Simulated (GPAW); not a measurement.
An input for GPAW 26.7.0 (SnO2 (Cassiterite)):

```python
import json
import numpy as np
from gpaw.mpi import world
from gpaw import GPAW

calc = GPAW('gs.gpw').fixed_density(kpts={'size': (4, 4, 6), 'gamma': True},
    parallel={'domain': 1, 'band': 1},
    txt='nscf.txt')
calc.diagonalize_full_hamiltonian(nbands=172)
calc.write('full.gpw', mode='all')
res = {}
kpts = calc.get_ibz_k_points()
res['kpts'] = kpts
res['eigenvalues'] = [calc.get_eigenvalues(kpt=k) for k in range(len(kpts))]
res['n_electrons'] = calc.get_number_of_electrons()

if world.rank == 0:
    with open('result.json', 'w') as f:
        json.dump(res, f, default=lambda x: x.tolist())
```

```sh
mpirun -n 4 gpaw python run.py
```

The stored states that it reads are on a 4×4×6 mesh. Symmetry: P4_2/mnm, No. 136, tetragonal system. Conventional cell: a = 4.738 Å, b = 4.738 Å, c = 3.187 Å, α = 90.00°, β = 90.00°, γ = 90.00°. Nearest to Sn lie 6 O at 2.05 to 2.06 Å. Nearest to O lie 3 Sn at 2.05 to 2.06 Å. Farther neighbours and most contacts between anions are not listed.

Estimate wall time and host memory on 4 MPI ranks of Intel Xeon 6975P-C (Granite Rapids), shared host.

It took 1.7 min; on shared hardware allow 51 s to 3.4 min. Peak host memory was 2.7 GiB.

[Paths, hosts, dates, memory and timing lines, banners, echoed tables and standing remarks are left out of the program output.]

[Logs are printed without paths, hosts, clocks, repeated set-up lines and the standing remarks that a program may print on its own settings, such as how far it seeks lower states.]

[Runs of the session that timed out or met a known fault of the program may be left out.]

[Hosts, paths, dates, database ids (printed as entryN), source tags and the programs' standing remarks are cut or masked in the printed files.]
